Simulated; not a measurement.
**The complex V_O-V_O (F2 centre) in MgO (Fm-3m) at charge 0**

How does the lattice of MgO (Fm-3m) respond to V_O-V_O (F2 centre) at charge 0, and which states lie at the filling edge? The model is a cell of 64 host atoms with 2 O taken out.

Method: plane-wave PAW DFT, PBE; relaxation and single points of a defect supercell.

### 1. The starting structure

The cell holds 62 atoms: 32 Mg and 30 O. Its edges and angles: a = 8.507 Å, b = 8.507 Å, c = 8.507 Å, α = 90.0°, β = 90.0°, γ = 90.0°. It derives from MgO (space group Fm-3m). Nearest the centre at fractional (0.250, 0.375, 0.375): Mg18 at 1.50 Å, Mg11 at 1.50 Å, O20 at 2.60 Å, O51 at 2.60 Å, Mg32 at 2.60 Å, Mg24 at 2.60 Å, O13 at 2.60 Å, Mg2 at 2.60 Å.

Coordinates:

```xyz
62
Lattice="8.5074 0.0000 0.0000 0.0000 8.5074 0.0000 0.0000 0.0000 8.5074" Properties=species:S:1:pos:R:3 pbc="T T T"
Mg    0.0000    0.0000    0.0000
Mg    0.0000    2.1268    2.1268
Mg    2.1268    0.0000    2.1268
Mg    2.1268    2.1268    0.0000
O     0.0000    0.0000    2.1268
O     0.0000    2.1268    0.0000
O     2.1268    0.0000    0.0000
Mg    0.0000    0.0000    4.2537
Mg    0.0000    2.1268    6.3805
Mg    2.1268    0.0000    6.3805
Mg    2.1268    2.1268    4.2537
O     0.0000    0.0000    6.3805
O     0.0000    2.1268    4.2537
O     2.1268    0.0000    4.2537
O     2.1268    2.1268    6.3805
Mg    0.0000    4.2537    0.0000
Mg    0.0000    6.3805    2.1268
Mg    2.1268    4.2537    2.1268
Mg    2.1268    6.3805    0.0000
O     0.0000    4.2537    2.1268
O     0.0000    6.3805    0.0000
O     2.1268    4.2537    0.0000
O     2.1268    6.3805    2.1268
Mg    0.0000    4.2537    4.2537
Mg    0.0000    6.3805    6.3805
Mg    2.1268    4.2537    6.3805
Mg    2.1268    6.3805    4.2537
O     0.0000    4.2537    6.3805
O     0.0000    6.3805    4.2537
O     2.1268    6.3805    6.3805
Mg    4.2537    0.0000    0.0000
Mg    4.2537    2.1268    2.1268
Mg    6.3805    0.0000    2.1268
Mg    6.3805    2.1268    0.0000
O     4.2537    0.0000    2.1268
O     4.2537    2.1268    0.0000
O     6.3805    0.0000    0.0000
O     6.3805    2.1268    2.1268
Mg    4.2537    0.0000    4.2537
Mg    4.2537    2.1268    6.3805
Mg    6.3805    0.0000    6.3805
Mg    6.3805    2.1268    4.2537
O     4.2537    0.0000    6.3805
O     4.2537    2.1268    4.2537
O     6.3805    0.0000    4.2537
O     6.3805    2.1268    6.3805
Mg    4.2537    4.2537    0.0000
Mg    4.2537    6.3805    2.1268
Mg    6.3805    4.2537    2.1268
Mg    6.3805    6.3805    0.0000
O     4.2537    4.2537    2.1268
O     4.2537    6.3805    0.0000
O     6.3805    4.2537    0.0000
O     6.3805    6.3805    2.1268
Mg    4.2537    4.2537    4.2537
Mg    4.2537    6.3805    6.3805
Mg    6.3805    4.2537    6.3805
Mg    6.3805    6.3805    4.2537
O     4.2537    4.2537    6.3805
O     4.2537    6.3805    4.2537
O     6.3805    4.2537    4.2537
O     6.3805    6.3805    6.3805
```

Known beforehand: the electronic dielectric constant, 3.24, and the static one, 11.19, computed on the host (DFPT, PBE).

The cell's shortest repeat is 8.5 Å.

### 2. Relaxation, PBE

Random displacements of about 0.05 Å break the site symmetry at the start, so that the relaxation can reach a distorted minimum if there is one. Forces are taken at the zone centre alone.

Contents of q0.relax_smeared/input.yaml:

```yaml
crystal:
  lattice:
    - [4.25369418, 0.0, 0.0]
    - [0.0, 4.25369418, 0.0]
    - [0.0, 0.0, 4.25369418]
  atoms:
    - { symbol: Mg, position: [0.0, 0.0, 0.0] }
    - { symbol: Mg, position: [0.0, 0.5, 0.5] }
    - { symbol: Mg, position: [0.5, 0.0, 0.5] }
    - { symbol: Mg, position: [0.5, 0.5, 0.0] }
    - { symbol: O, position: [0.0, 0.0, 0.5] }
    - { symbol: O, position: [0.0, 0.5, 0.0] }
    - { symbol: O, position: [0.5, 0.0, 0.0] }
    - { symbol: O, position: [0.5, 0.5, 0.5] }
  supercell: [2, 2, 2]
  defects: [{ vacancy: 30 }, { vacancy: 7 }]
basis:
  ecutwfc: 420
  xc_grid: 2
hamiltonian:
  xc: pbe
kpoints:
  mp_grid: { grid: [1, 1, 1] }
scf:
  occupations: { method: fermi_dirac, width: 0.01 }
  max_iter: 80
output:
  forces: true
  charged_corrections:
    epsilon: 3.24
    static_epsilon: 11.19
    defect_position: [0.25, 0.375, 0.375]
relax:
  f_tol: 0.01
  max_steps: 80
  random_displacement: { amplitude: 0.05, seed: 973 }
checkpoint:
  write: "../q0.relax_smeared.run"
  compress: false
  write_wavefunctions: true
  write_every: 100000
```

Started as:

```sh
dft run input.yaml --threads 4 --pin off --max-ram 9420MiB --backend cpu --events-out ev --progress --plain --runs-dir out
```

Numbers of over 12 decimals in the logs are rounded to 6 here.

What it wrote:

```text
[... repeated set-up lines and file paths are left out, and long positions are rounded to six places ...]
Engine: dft, aarch64-unknown-linux-gnu
Pseudopotentials: kind: paw
Pseudopotential: Mg, paw, valence charge 10, recommended cutoff 420 eV (normal), Mg.paw
Pseudopotential: O, paw, valence charge 6, recommended cutoff 420 eV (normal), O.paw
Functional definition: PBE
  parameter kappa = 0.804
  parameter beta = 0.066725
  exchange = pbe_x(kappa = kappa, mu = beta*pi^2/3)
  correlation = pbe_c(beta = beta)
Crystal: 62 atoms, lattice volume = 615.728 Å³
Basis set: ecut = 420 eV, 12053 PW (Γ), exchange–correlation on 120×120×120 points (8 copies of the dense FFT grid, shifted against one another)
Bands: 312, of which v1, the nominal top of the filled ones, is band 250 counted from 1 (249 counted from 0)
Symmetry: 1 space group operations
k-points: 1
Non-local potential: Mg, projectors of the file, l = 0: 3, l = 1: 2, l = 2: 1
Non-local potential: O, projectors of the file, l = 0: 2, l = 1: 2, l = 2: 1
PAW form: soft (Blöchl's): semilocal exchange-correlation on the pseudo side does not see the compensation charge
PAW one-centre angular grid: Mg, 110 points (default); XC on 64 Gauss nodes
PAW one-centre angular grid: O, 110 points (default); XC on 64 Gauss nodes
Initial density: superposition of atomic densities (neutral atoms: chi_scale 0, normalization atom), corrected by the library's trained network
Initial wavefunctions: pseudopotential atomic-orbital guess
Functional: x = pbe(κ = 0.804, μ = 0.219515), c = pbe(β = 0.066725)
SCF iter   1: F=—  HF=-78668.434447 eV  |F-HF|=—  |Δ(HF+E_count)|=         —  Δρ=3.16e-3  dr2=9.95e-2  ethr=1.77e-3  ⟨swp⟩=6.0  Hψ=1202  notcnv=0  defer=24
preconditioner: auto → Resta (q_TF=auto, 2.635 Å⁻¹)  ε∞=3.4  [insulator: Δε(μ)=2.187 eV  Ē_g=15.194 eV  σ=0.010 eV  W_gap=1.00  n_scr=178 (ndim 8)  ℏωp=23.4 eV  f_vac=0.000  D(μ)=0.00/eV (n_scr^D=0)  ε∞_Penn≈3.4]
SCF iter   2: F=—  HF=-78668.405962 eV  |F-HF|=—  |Δ(HF+E_count)|=   2.85e-2  Δρ=1.57e-3  dr2=3.17e-2  ethr=1.99e-5  ⟨swp⟩=2.0  Hψ=486  notcnv=0  defer=57
SCF iter   3: F=—  HF=-78668.396511 eV  |F-HF|=—  |Δ(HF+E_count)|=   9.45e-3  Δρ=3.34e-4  dr2=1.09e-3  ethr=6.35e-6  ⟨swp⟩=3.0  Hψ=349  notcnv=0  defer=57
SCF iter   4: F=—  HF=-78668.389025 eV  |F-HF|=—  |Δ(HF+E_count)|=   7.49e-3  Δρ=8.86e-5  dr2=5.80e-5  ethr=2.17e-7  ⟨swp⟩=2.0  Hψ=478  notcnv=0  defer=57
SCF iter   5: F=—  HF=-78668.389018 eV  |F-HF|=—  |Δ(HF+E_count)|=   6.76e-6  Δρ=2.29e-5  dr2=4.47e-6  ethr=1.16e-8  ⟨swp⟩=2.0  Hψ=348  notcnv=0  defer=57
SCF iter   6: F=-78668.389018 eV  HF=-78668.389018 eV  |F-HF|=1.35e-7  |Δ(HF+E_count)|=   4.86e-7  Δρ=6.46e-6  dr2=2.81e-7  ethr=5.00e-10  ⟨swp⟩=4.0  Hψ=817  notcnv=0
SCF 1 converged in 6 iterations: F = -78668.389018 eV  dr2 = 2.81e-7
  greatest PAW one-centre occupation: 1.000 electrons in one spin orbital (limit 2), on the Mg atom at site 18 (counted from 0), in its partial waves of l = 0
relax step   1: F+E_penalty+E_count = -78668.38901783 eV  Δ(F+E_penalty+E_count) = +0.000e0 eV  max|allowed force component| = 8.428e-1 eV/Å  Δτ_max = 0.0000 Å  (6 SCF iters, dr2 threshold 2.50e-6 eV, accepted)
[... the SCF cycles and remarks between the steps are left out from here to the last step ...]
relax step   2: F+E_penalty+E_count = -78668.95903825 eV  Δ(F+E_penalty+E_count) = -5.700e-1 eV  max|allowed force component| = 4.770e-1 eV/Å  Δτ_max = 0.0600 Å  (6 SCF iters, dr2 threshold 4.44e-5 eV, accepted)
relax step   3: F+E_penalty+E_count = -78669.22105356 eV  Δ(F+E_penalty+E_count) = -2.620e-1 eV  max|allowed force component| = 1.569e-2 eV/Å  Δτ_max = 0.0533 Å  (6 SCF iters, dr2 threshold 1.42e-5 eV, accepted)
relax step   4: F+E_penalty+E_count = -78669.22105361 eV  Δ(F+E_penalty+E_count) = -4.660e-8 eV  max|allowed force component| = 1.570e-2 eV/Å  Δτ_max = 0.0000 Å  (6 SCF iters, accepted)
SCF iter   1: F=—  HF=-78669.233561 eV  |F-HF|=—  |Δ(HF+E_count)|=         —  Δρ=2.06e-4  dr2=1.88e-4  ethr=4.63e-7  ⟨swp⟩=6.0  Hψ=735  notcnv=0  defer=57
SCF iter   2: F=—  HF=-78669.233550 eV  |F-HF|=—  |Δ(HF+E_count)|=   1.13e-5  Δρ=1.12e-4  dr2=5.76e-5  ethr=3.76e-8  ⟨swp⟩=2.0  Hψ=360  notcnv=0  defer=57
SCF iter   3: F=—  HF=-78669.221349 eV  |F-HF|=—  |Δ(HF+E_count)|=   1.22e-2  Δρ=2.93e-5  dr2=1.73e-6  ethr=1.15e-8  ⟨swp⟩=2.0  Hψ=505  notcnv=0  defer=57
SCF iter   4: F=—  HF=-78669.221350 eV  |F-HF|=—  |Δ(HF+E_count)|=   1.54e-6  Δρ=7.49e-6  dr2=1.43e-7  ethr=3.45e-10  ⟨swp⟩=2.0  Hψ=505  notcnv=0  defer=57
iter 5 did not close the SCF: its close was put off for the readings that it lacked (scf_convergence_deferred on its scf_iter line)
SCF iter   5: F=-78669.221351 eV  HF=-78669.221351 eV  |F-HF|=3.35e-10  |Δ(HF+E_count)|=   1.96e-7  Δρ=1.47e-6  dr2=1.31e-8  ethr=2.87e-11  ⟨swp⟩=2.0  Hψ=497  notcnv=0  defer=57
SCF iter   6: F=-78669.221351 eV  HF=-78669.221351 eV  |F-HF|=5.97e-10  |Δ(HF+E_count)|=   2.95e-9  Δρ=6.27e-7  dr2=1.63e-9  ethr=2.61e-12  ⟨swp⟩=2.0  Hψ=792  notcnv=0
SCF 5 converged in 6 iterations: F = -78669.221351 eV  dr2 = 1.63e-9
relax step   5: F+E_penalty+E_count = -78669.22135062 eV  Δ(F+E_penalty+E_count) = -2.970e-4 eV  max|allowed force component| = 1.076e-3 eV/Å  Δτ_max = 0.0022 Å  (6 SCF iters, accepted)
NSCF: frozen V_eff on 1 k-points
the band table was solved once a step of the walk had ended and its energy, with any forces and stress, was formed, with the checks that follow a solve (1123 applications of the Hamiltonian). They found nothing against the state; [...]
SCF converged after 6 iterations
Free energy (F): -78669.221351 eV
Harris-Foulkes:  -78669.221351 eV  (|F-HF|=5.97e-10)
Internal energy: -78669.221351 eV  (E = F + TS)
E sigma→0 (E₀):  -78669.221351 eV
Fermi energy:    11.491390 eV
--- Per-component energies (eV) ---
  E_band       = -9687.223833
  E_kinetic    = 7804.800767
  E_local      = -52569.661608  (includes V_loc(G=0)·N_el)
  E_nonlocal   = 4474.260246
  E_hartree    = 18327.500305
  E_xc         = -3209.468093
  E_vxc        = -4112.936998  (∫ρ·V_xc dr)
  E_paw        = -14088.327513  (= ΣΔE_a)
  E_vpaw       = -1938.761805  (= ΣTr[D̂ρ^β])
  E_aug_tail   = 0.074130  (compensation charges beyond the density's cutoff)
  E_ewald      = -39408.399584
  E_smearing   = -0.000000  (= −TS)
  E_closure    = 0.000000  (closes the sum)
  Σ components = -78669.221351   (vs F -78669.221351, Δ=0.00e0)
--- Forces (eV/Å), atoms counted from 1 ---
  atom   1  Mg     0.00002640     0.00006753     0.00008471
  atom   2  Mg     0.00072923    -0.00002847     0.00040767
  [... 8 atoms left out ...]
  atom  11  Mg     0.00008793     0.00079123    -0.00085376
  [... 1 atom left out ...]
  atom  13  O      0.00011185    -0.00031535     0.00047589
  [... 4 atoms left out ...]
  atom  18  Mg     0.00020087    -0.00044209     0.00096819
  [... 1 atom left out ...]
  atom  20  O     -0.00054291     0.00015439    -0.00057952
  [... 3 atoms left out ...]
  atom  24  Mg     0.00027575    -0.00003450    -0.00006868
  [... 7 atoms left out ...]
  atom  32  Mg    -0.00031197     0.00000016     0.00065369
  [... 11 atoms left out ...]
  atom  44  O      0.00047065     0.00001339     0.00069390
  [... 6 atoms left out ...]
  atom  51  O     -0.00018880    -0.00000420     0.00027013
  [... 3 atoms left out ...]
  atom  55  Mg    -0.00030942    -0.00017750    -0.00030066
  [... 7 atoms left out ...]
  max |Σ_I F_I| component: 3.55e-4 eV/Å
--- Band table (eV) ---
  k-point 0: bands = ["-64.9292", "-64.9282", "-64.9026", "-64.9024", [... 304 left out ...] "19.2912", "19.3271", "19.3517", "19.3617"]
--- Relaxed structure (5 steps of the walk, 5 accepted, 0 SCFs on fresh bases) ---
  F+E_penalty+E_count = -78669.22135062 eV   max|allowed force component| = 1.076e-3 eV/Å
  atoms:
    - { symbol: Mg, position: [-0.000265, -0.000519, 0.000412] }
    - { symbol: Mg, position: [-0.001894, 0.249385, 0.250306] }
    [... 8 atoms left out ...]
    - { symbol: Mg, position: [0.249801, 0.247342, 0.502633] }
    [... 1 atom left out ...]
    - { symbol: O, position: [-0.000708, 0.249256, 0.500715] }
    [... 4 atoms left out ...]
    - { symbol: Mg, position: [0.249804, 0.501701, 0.248262] }
    [... 1 atom left out ...]
    - { symbol: O, position: [-0.000698, 0.499793, 0.250184] }
    [... 3 atoms left out ...]
    - { symbol: Mg, position: [-0.001886, 0.499661, 0.500588] }
    [... 7 atoms left out ...]
    - { symbol: Mg, position: [0.501493, 0.249386, 0.250302] }
    [... 11 atoms left out ...]
    - { symbol: O, position: [0.500307, 0.249255, 0.500711] }
    [... 6 atoms left out ...]
    - { symbol: O, position: [0.500320, 0.499796, 0.250173] }
    [... 3 atoms left out ...]
    - { symbol: Mg, position: [0.501493, 0.499662, 0.500586] }
    [... 7 atoms left out ...]
```

Elapsed: 20 s, on 4 threads of Arm Neoverse V1, shared host; peak memory 0.88 GiB; 73 s of CPU time.

Relaxation path:

```tsv
step	energy less that of the first step (eV)	largest force component (eV/Å)
1	0.0000	0.8428
2	-0.5700	0.4770
3	-0.8320	0.0157
4	-0.8320	0.0157
5	-0.8323	0.0011
```

The atoms that moved most (Å, from the sites as typed, ahead of the random displacement, the mean shift of all atoms taken out):

```tsv
atom	dx	dy	dz	length
Mg11	0.000	-0.019	0.019	0.026
Mg18	0.000	0.019	-0.019	0.026
Mg3	0.000	-0.013	-0.006	0.015
Mg26	0.000	0.006	0.013	0.015
Mg27	0.000	0.013	0.006	0.015
Mg4	0.000	-0.006	-0.013	0.015
Mg2	-0.014	-0.001	-0.001	0.015
Mg32	0.014	-0.001	-0.001	0.014
```

The largest force component ends at 0.0011 eV/Å, within the tolerance of 0.01 eV/Å. The energy fell by 0.83 eV, counted from the randomly displaced start.

The atoms nearest to the centre after the run:

```tsv
atom	distance (Å)
Mg18	1.525
Mg11	1.536
O51	2.606
O20	2.608
O44	2.612
O13	2.615
Mg55	2.616
Mg32	2.616
Mg24	2.619
Mg2	2.619
```

(Continued in part 2 of 2.)

[Logs are printed without paths, hosts, clocks, repeated set-up lines and the standing remarks that a program may print on its own settings, such as how far it seeks lower states.]

[Hosts, paths, dates, database ids (printed as entryN), source tags and the programs' standing remarks are cut or masked in the printed files.]

[A defect's name tells the site on which it was built; relaxed atoms can leave that site.]

[For some hosts the program warned that the k-mesh of the response run may be too coarse for force constants and the static dielectric constant; such warnings are not shown here.]
